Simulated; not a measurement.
**Optical spectrum of Te2W (model structure), level by level**

Aim: to see which settings the spectrum of Te2W (model structure) depends on, and what each costs. The structure is a model built here, which may or may not match a known phase.

Method: DFT, PBE, plane-wave PAW, default files, scalar-relativistic, independent-particle optical response without local fields.

Report form: the programs' logs are mostly left out.

## Step 1: The structure

The cell holds 3 atoms: 1 W and 2 Te. Its edges and angles: a = 3.620 Å, b = 3.620 Å, c = 31.080 Å, α = 90.0°, β = 90.0°, γ = 120.0°. All Mo replaced by W in a single layer of Te2Mo. Vacuum lies along c. The height across the vacuum is the one that the program set for its solve, not the one typed.

Coordinates:

```cif
data_structure
_symmetry_space_group_name_H-M 'P 1'
_symmetry_Int_Tables_number 1
_cell_length_a 3.6198
_cell_length_b 3.6198
_cell_length_c 31.0798
_cell_angle_alpha 90.000
_cell_angle_beta 90.000
_cell_angle_gamma 120.000
_cell_volume 352.69
loop_
_atom_site_label
_atom_site_type_symbol
_atom_site_fract_x
_atom_site_fract_y
_atom_site_fract_z
_atom_site_occupancy
W1 W 0.66667 0.33333 0.31499 1
Te2 Te 0.00000 0.00000 0.37355 1
Te3 Te 0.00000 0.00000 0.25644 1
```

## Step 2: Relaxation

Spectra hang on bond lengths, so the cell is first brought to its minimum.

This step: DFT, PBE, plane-wave PAW, default files, scalar-relativistic, relaxation.

Input file input.yaml:

```yaml
crystal:
  lattice:
    - [3.61984601, 0.0, 0.0]
    - [-1.80992301, 3.13487861, 0.0]
    - [0.0, 0.0, 19.579974]
  atoms:
    - { symbol: W, position: [0.66666667, 0.33333333, 0.5] }
    - { symbol: Te, position: [0.0, 0.0, 0.59295001] }
    - { symbol: Te, position: [0.0, 0.0, 0.40704999] }
  periodic: [true, true, false]
kpoints:
  mp_grid: { grid: [9, 9, 1] }
scf:
  occupations: { method: fermi_dirac, width: 0.05 }
hamiltonian:
  xc: pbe
  pseudopotentials: { kind: paw }
output:
  forces: true
  stress: true
relax:
  f_tol: 0.02
  max_steps: 50
  cell: {}
```

On the command line:

```
$ dft run input.yaml --threads 4 --pin off --max-ram 8192MiB --backend cpu --events-out ev --progress --plain --runs-dir out
```

The job ended after 18 s (4 threads of Intel Xeon Platinum 8488C (Sapphire Rapids), shared host; peak memory 0.72 GiB; 50 s of CPU time).

With the open boundary the program solves in a cell lengthened to 31.1 Å along the normal; volumes below are of that cell.

The steps of the relaxation:

```
step  energy less that of the first step (eV)  largest force component (eV/Å)  volume (Å³)
   1                                   0.0000                          0.4058       352.69
   2                                   0.0485                          1.1527       340.49
   3                                  -0.0289                          0.0769       345.90
   4                                  -0.0334                          0.0203       339.68
   5                                  -0.0335                          0.0048       340.80
  6*                                  -0.0330                          0.0049       340.80
```

Relaxation steps marked * repeat the geometry before them on a plane-wave basis chosen anew for their cell, so energy and pressure can jump there. Relaxation step 2 was tried and not accepted.

Forces are held to the 12 operations that the run works with; a distortion that breaks them can't arise in this run.

```
cell as run  before  after  change
      a (Å)   3.620  3.558  -1.7 %
      b (Å)   3.620  3.558  -1.7 %
```

Final coordinates:

```xyz
3
Lattice="3.5583 0.0000 0.0000 -1.7792 3.0816 0.0000 0.0000 0.0000 31.0798" Properties=species:S:1:pos:R:3
W     1.7792    1.0272    9.7900
Te    0.0000    0.0000   11.6034
Te    0.0000    0.0000    7.9765
```

The relaxation ends with a largest force component of 0.0049 eV/Å.

## Step 3: Spectrum

The spectrum is a sum over vertical transitions between filled and empty bands at the fixed density, so many empty bands are needed.

This step: DFT, PBE, plane-wave PAW, default files, scalar-relativistic, independent-particle optical response without local fields.

Input file input.yaml:

```yaml
crystal:
  lattice:
    - [3.5583152759, 2.8e-09, 0.0]
    - [-1.7791576404, 3.0815914222, 0.0]
    - [0.0, 0.0, 18.63]
  atoms:
    - { symbol: W, position: [0.6666666667, 0.3333333333, 0.5] }
    - { symbol: Te, position: [0.0, 0.0, 0.5973407265] }
    - { symbol: Te, position: [0.0, 0.0, 0.4026592735] }
kpoints:
  mp_grid: { grid: [9, 9, 1] }
scf:
  occupations: { method: fixed }
hamiltonian:
  xc: pbe
  pseudopotentials: { kind: paw }
output:
  optics:
    e_range: [0, 15]
    de: 0.05
    sigma: 0.1
    nscf_kmesh: { grid: [15, 15, 1] }
    bands: { spectra_wanted_up_to: 15 }
```

Wall time 25 s (4 threads); peak memory 1.4 GiB; 96 s of CPU time.

Numbers from this step:

```
static polarisability along x                         : 10.24 Å
onset (0.5 % absorbance, or the direct gap if higher) : 1.061 eV
strongest absorbance peak                             : 3.697 eV
peak absorbance                                       : 24.01 %
least direct gap on the mesh                          : 1.061 eV
bands summed                                          : 71
spectra valid up to                                   : 21.15 eV
program's estimate of the k-sum error in Im epsilon   : 0.13 %
electrons in the f-sum                                : 28.08
```

The absorbance of the free sheet, E ∥ x or y has structure finer than the step of the table below, so its rows give means over 0.5 eV, whole bins alone (the curve runs from 0 to 15 eV). Peaks (eV: height): 2.00: 16.6, 3.70: 24.0, 5.35: 23.6, 8.55: 17.9.

The absorbance of the free sheet, E ∥ x or y by photon energy; means over each step:

```
photon energy (eV)  absorbance of the free sheet, E ∥ x or y (%)
               0.5                                             0
               1.0                                          1.49
               1.5                                          3.87
               2.0                                          13.6
               2.5                                          10.9
               3.0                                          16.1
               3.5                                          22.5
               4.0                                          20.7
               4.5                                          15.5
               5.0                                          16.1
               5.5                                          18.8
               6.0                                          8.21
               6.5                                          8.91
               7.0                                          9.71
               7.5                                          8.80
               8.0                                          13.3
               8.5                                          16.3
               9.0                                          15.6
               9.5                                          12.8
              10.0                                          9.85
              10.5                                          8.16
              11.0                                          8.60
              11.5                                          6.09
              12.0                                          7.03
              12.5                                          6.40
              13.0                                          6.13
              13.5                                          5.86
              14.0                                          4.42
              14.5                                          4.34
```

## Step 4: Another setting tried

In this try the input is made faulty on purpose, to show what that does.

Changes to input.yaml since step 3:

```diff
@@ -13,2 +13,3 @@
   occupations: { method: fixed }
+  max_iter: 60
 hamiltonian:
@@ -23 +24,2 @@
     bands: { spectra_wanted_up_to: 15 }
+    scissors: -12.0
```

Wall time 21 s (4 threads); peak memory 1.1 GiB.

The run ended with an error after its SCF cycle had converged; no result of it is taken.

The program's message: “Error: optics analysis refused: output.optics.scissors = -12 eV cannot be applied: the least direct gap is 1.060789 eV, at k = (0.333333, 0.333333, 0.000000) in fractional coordinates (k-point 26, sol …”

The fault put into the input: a negative scissors shift larger than the direct gap (output.optics.scissors = -12.0).

The base run's input doesn't have this fault.

## Step 5: Spin-orbit coupling

Spin-orbit coupling splits p, d and f bands, most on heavy atoms, and doubles the states to solve for.

This step: DFT, PBE, plane-wave PAW, default files, with spin-orbit coupling, independent-particle optical response without local fields.

Changes to input.yaml since step 4:

```diff
@@ -13,6 +13,8 @@
   occupations: { method: fixed }
-  max_iter: 60
 hamiltonian:
   xc: pbe
-  pseudopotentials: { kind: paw }
+  pseudopotentials: { kind: paw_fr }
+magnetization:
+  noncollinear: true
+  spin_orbit: true
 output:
@@ -24,2 +26 @@
     bands: { spectra_wanted_up_to: 15 }
-    scissors: -12.0
```

Elapsed: 3.4 min, on 4 threads; peak memory 2.4 GiB.

This step gave:

| Item | Value |
| --- | --- |
| static polarisability along x | 10.69 Å |
| onset (0.5 % absorbance, or the direct gap if higher) | 0.7516 eV |
| strongest absorbance peak | 3.319 eV |
| peak absorbance | 23.24 % |
| least direct gap on the mesh | 0.7443 eV |
| bands summed | 143 |
| spectra valid up to | 21.03 eV |
| program's estimate of the k-sum error in Im epsilon | 0.1 % |
| electrons in the f-sum | 28.17 |

The absorbance of the free sheet has structure finer than the step of the table below, so its rows give means over 0.25 eV, whole bins alone (the curve runs from 0 to 15 eV). Peaks (eV: height): base run 2.000: 16.6, 3.700: 24.0, 5.350: 23.6, 8.550: 17.9; spin-orbit coupling 2.200: 15.9, 3.300: 23.1, 4.000: 21.4, 5.600: 19.6, 8.450: 17.7.

The runs together. The absorbance of the free sheet by photon energy; means over each step:

| photon energy (eV) | base run (%) | spin-orbit coupling (%) |
| --- | --- | --- |
| 0.25 | 0 | 0 |
| 0.50 | 0 | 0.00235 |
| 0.75 | 0.00285 | 0.654 |
| 1.00 | 1.15 | 1.82 |
| 1.25 | 3.70 | 2.83 |
| 1.50 | 3.71 | 6.31 |
| 1.75 | 6.50 | 9.08 |
| 2.00 | 15.5 | 10.4 |
| 2.25 | 14.0 | 14.6 |
| 2.50 | 11.4 | 10.6 |
| 2.75 | 8.30 | 15.8 |
| 3.00 | 16.7 | 16.2 |
| 3.25 | 21.9 | 21.0 |
| 3.50 | 22.2 | 17.0 |
| 3.75 | 22.9 | 19.6 |
| 4.00 | 21.4 | 20.8 |
| 4.25 | 17.1 | 17.9 |
| 4.50 | 14.8 | 16.5 |
| 4.75 | 16.0 | 15.0 |
| 5.00 | 15.1 | 16.3 |
| 5.25 | 20.5 | 18.0 |
| 5.50 | 19.5 | 18.2 |
| 5.75 | 12.0 | 14.8 |
| 6.00 | 7.59 | 9.18 |
| 6.25 | 7.15 | 8.05 |
| 6.50 | 8.87 | 9.79 |
| 6.75 | 10.7 | 10.5 |
| 7.00 | 9.68 | 9.17 |
| 7.25 | 8.56 | 9.24 |
| 7.50 | 8.75 | 9.25 |
| 7.75 | 10.2 | 10.6 |
| 8.00 | 12.9 | 12.2 |
| 8.25 | 15.8 | 15.9 |
| 8.50 | 16.7 | 17.0 |
| 8.75 | 15.6 | 15.7 |
| 9.00 | 16.2 | 14.1 |
| 9.25 | 14.3 | 13.9 |
| 9.50 | 12.5 | 12.9 |
| 9.75 | 11.7 | 12.1 |
| 10.00 | 9.84 | 9.86 |
| 10.25 | 8.42 | 8.75 |
| 10.50 | 7.79 | 8.60 |
| 10.75 | 9.07 | 8.44 |
| 11.00 | 8.97 | 8.21 |
| 11.25 | 6.76 | 7.33 |
| 11.50 | 6.09 | 6.39 |
| 11.75 | 6.15 | 6.53 |
| 12.00 | 7.36 | 7.06 |
| 12.25 | 6.82 | 6.42 |
| 12.50 | 6.53 | 7.00 |
| 12.75 | 5.98 | 6.73 |
| 13.00 | 6.28 | 6.32 |
| 13.25 | 5.99 | 5.89 |
| 13.50 | 6.10 | 5.88 |
| 13.75 | 4.88 | 5.02 |
| 14.00 | 4.30 | 4.61 |
| 14.25 | 4.50 | 4.47 |
| 14.50 | 4.37 | 4.32 |
| 14.75 | 4.24 | 4.47 |

The static polarisability goes from 10.2 to 10.7 Å, the least direct gap goes from 1.06 to 0.744 eV, the onset goes from 1.06 to 0.752 eV and the strongest peak goes from 3.70 to 3.32 eV, at 8.1 times the base run's time.

## Step 6: Sum at the mesh points, 15×15×1

Without k·p interpolation the sum runs over the mesh points alone, as most programs do it; it is cheaper and noisier.

This step: DFT, PBE, plane-wave PAW, default files, scalar-relativistic, independent-particle optical response without local fields.

Changes to input.yaml since step 5:

```diff
@@ -15,6 +15,3 @@
   xc: pbe
-  pseudopotentials: { kind: paw_fr }
-magnetization:
-  noncollinear: true
-  spin_orbit: true
+  pseudopotentials: { kind: paw }
 output:
@@ -25,2 +22,3 @@
     nscf_kmesh: { grid: [15, 15, 1] }
+    kdotp_interpolation: "off"
     bands: { spectra_wanted_up_to: 15 }
```

The job ended after 13 s (4 threads; peak memory 0.84 GiB).

This step gave:

```
static polarisability along x : 10.25 Å
least direct gap on the mesh  : 1.061 eV
bands summed                  : 71
spectra valid up to           : 21.19 eV
electrons in the f-sum        : 28.07
```

The sum runs over mesh points 0.14 Å⁻¹ apart with no interpolation, so peaks are partly noise of the mesh and static values carry its error.

The absorbance of the free sheet has structure finer than the step of the table below, so its rows give means over 0.5 eV, whole bins alone (the curve runs from 0 to 15 eV). Peaks (eV: height): base run 2.00: 16.6, 3.70: 24.0, 5.35: 23.6, 8.55: 17.9; sum at the mesh points, 15×15×1 3.10: 22.0, 3.35: 28.4, 3.85: 27.4, 4.80: 18.2, 5.35: 23.8, 8.55: 20.0, 9.20: 19.0.

The runs together. Absorbance of the free sheet against photon energy; means over each step:

```csv
photon energy (eV),base run (%),"sum at the mesh points, 15×15×1 (%)"
0.5,0,0
1.0,1.49,1.06
1.5,3.87,4.08
2.0,13.6,13.7
2.5,10.9,11.0
3.0,16.1,15.3
3.5,22.5,21.9
4.0,20.7,21.2
4.5,15.5,15.2
5.0,16.1,16.6
5.5,18.8,18.7
6.0,8.21,8.11
6.5,8.91,9.15
7.0,9.71,9.78
7.5,8.80,8.37
8.0,13.3,13.9
8.5,16.3,15.8
9.0,15.6,15.8
9.5,12.8,12.1
10.0,9.85,9.26
10.5,8.16,9.28
11.0,8.60,7.58
11.5,6.09,6.21
12.0,7.03,7.86
12.5,6.40,5.75
13.0,6.13,6.44
13.5,5.86,5.67
14.0,4.42,4.59
14.5,4.34,4.28
```

The static polarisability hardly moves (10.24 to 10.25 Å) and the least direct gap stays at 1.06 eV, in 51 % of the base run's time.

## Step 7: Line width, 0.2 eV

The broadening is typed; it stands in for lifetimes and for the finite mesh, and it sets peak heights.

Changes to input.yaml since step 6:

```diff
@@ -20,5 +20,4 @@
     de: 0.05
-    sigma: 0.1
+    sigma: 0.2
     nscf_kmesh: { grid: [15, 15, 1] }
-    kdotp_interpolation: "off"
     bands: { spectra_wanted_up_to: 15 }
```

Wall time 25 s (4 threads); peak memory 1.4 GiB; 94 s of CPU time.

This step gave:

- static polarisability along x: 10.27 Å
- onset (0.5 % absorbance, or the direct gap if higher): 1.061 eV
- strongest absorbance peak: 3.681 eV
- peak absorbance: 22.92 %
- bands summed: 73
- spectra valid up to: 21.13 eV
- program's estimate of the k-sum error in Im epsilon: 0.08 %
- electrons in the f-sum: 28.63

(Part 1 of 2 ends here.)

[Logs are printed without paths, hosts, clocks, repeated set-up lines and the standing remarks that a program may print on its own settings, such as how far it seeks lower states.]

[Hosts, paths, dates, database ids (printed as entryN), source tags and the programs' standing remarks are cut or masked in the printed files.]
